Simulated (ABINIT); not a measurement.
An input for ABINIT 10.8.3 (TlBiSe2 (R-3m)):

```
acell 3*1.0 Angstrom
rprim 
  2.141164201300 1.236201728000 7.584980690000
  -2.141164201300 1.236201728000 7.584980690000
  0.000000000000 -2.472403456000 7.584980690000
ntypat 3
znucl 81 83 34
natom 4
typat 1 2 3 3
xred 
  0.500000000000 0.500000000000 0.500000000000
  0.000000000000 0.000000000000 0.000000000000
  0.738803630000 0.738803630000 0.738803630000
  0.261196370000 0.261196370000 0.261196370000
pp_dirpath "pseudos"
pseudos "Tl.upf, Bi.upf, Se.upf"
ecut 48
ngkpt 4 4 4
nshiftk 1
shiftk 0 0 0
kptopt 1
chksymbreak 0
istwfk *1
occopt 1
irdwfk 1
optdriver 4
nband 72
gwcalctyp 0
ecutsigx 48
symsigma 1
nkptgw 1
kptgw 
  0.0000000000 0.0000000000 0.0000000000
bdgw 
  44 49
ecuteps 2.2
irdscr 1
ppmodel 1
indata_prefix "in"
outdata_prefix "out"
tmpdata_prefix "tmp"
```

```sh
OMP_NUM_THREADS=1 mpirun -n 8 abinit run.abi > log
```

**Question.** How long will it take on 8 MPI ranks of Arm Neoverse V2, shared host, and how much memory?

It took 18 s; on shared hardware allow 9.1 s to 37 s. Peak host memory was 13 GiB.

[Paths, hosts, dates, memory and timing lines, banners, echoed tables and standing remarks are left out of the program output.]

[Logs are printed without paths, hosts, clocks, repeated set-up lines and the standing remarks that a program may print on its own settings, such as how far it seeks lower states.]

[Runs of the session that timed out or met a known fault of the program may be left out.]

[Hosts, paths, dates, database ids (printed as entryN), source tags and the programs' standing remarks are cut or masked in the printed files.]

[G0W0 gaps are taken among the corrected bands and points alone; a level outside them can change the order at an edge.]

[Where the unnamed code stands beside ABINIT at settings called matched, ABINIT's density can come from a denser mesh and the files from another edition; pairs whose starting gaps differed by over 0.03 eV were left out, so agreement reads better than it is.]
